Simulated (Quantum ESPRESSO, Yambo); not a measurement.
An input for Yambo 5.3.0 (LiF (Griceite)):

```
HF_and_locXC
gw0
dyson
ppa
em1d
rim_cut
RandQpts= 1000000
RandGvec= 1 RL
EXXRLvcs= 72 Ry
VXCRLvcs= 288 Ry
Chimod= "HARTREE"
% BndsRnXp
 1 | 44 |
%
NGsBlkXp= 13 Ry
% LongDrXp
 1 | 1 | 1 |
%
% GbndRnge
 1 | 44 |
%
DysSolver= "n"
ExtendOut
PPAPntXp= 27.21138 eV
% QPkrange
 1 | 1 | 4 | 7 |
%
UseNLCC
```

```sh
OMP_NUM_THREADS=1 mpirun -n 4 yambo -F gw3.in -J gw3,gw1_W -C gw3 > gw3.log
```

The stored states that it reads are on a 8×8×8 mesh. It takes space group Fm-3m (No. 225, cubic). The conventional cell has a = 4.028 Å, b = 4.028 Å, c = 4.028 Å, α = 90.00°, β = 90.00°, γ = 90.00°. Nearest to Li lie 6 F at 2.01 Å. Nearest to F lie 6 Li at 2.01 Å. Farther neighbours and most contacts between anions are not listed.

Q: Estimate wall time and host memory on 4 MPI ranks of Intel Xeon 6975P-C (Granite Rapids), shared host.

It took 18 s; on shared hardware allow 8.8 s to 35 s. Peak host memory was 1.2 GiB.

The screening grows as filled bands × empty bands × pairs of k points, times the square of the screening basis for the matrix.

[Paths, hosts, dates, memory and timing lines, banners, echoed tables and standing remarks are left out of the program output.]

[Logs are printed without paths, hosts, clocks, repeated set-up lines and the standing remarks that a program may print on its own settings, such as how far it seeks lower states.]

[Runs of the session that timed out or met a known fault of the program may be left out.]

[Hosts, paths, dates, database ids (printed as entryN), source tags and the programs' standing remarks are cut or masked in the printed files.]

[This study's Quantum ESPRESSO runs used version 7.5.]
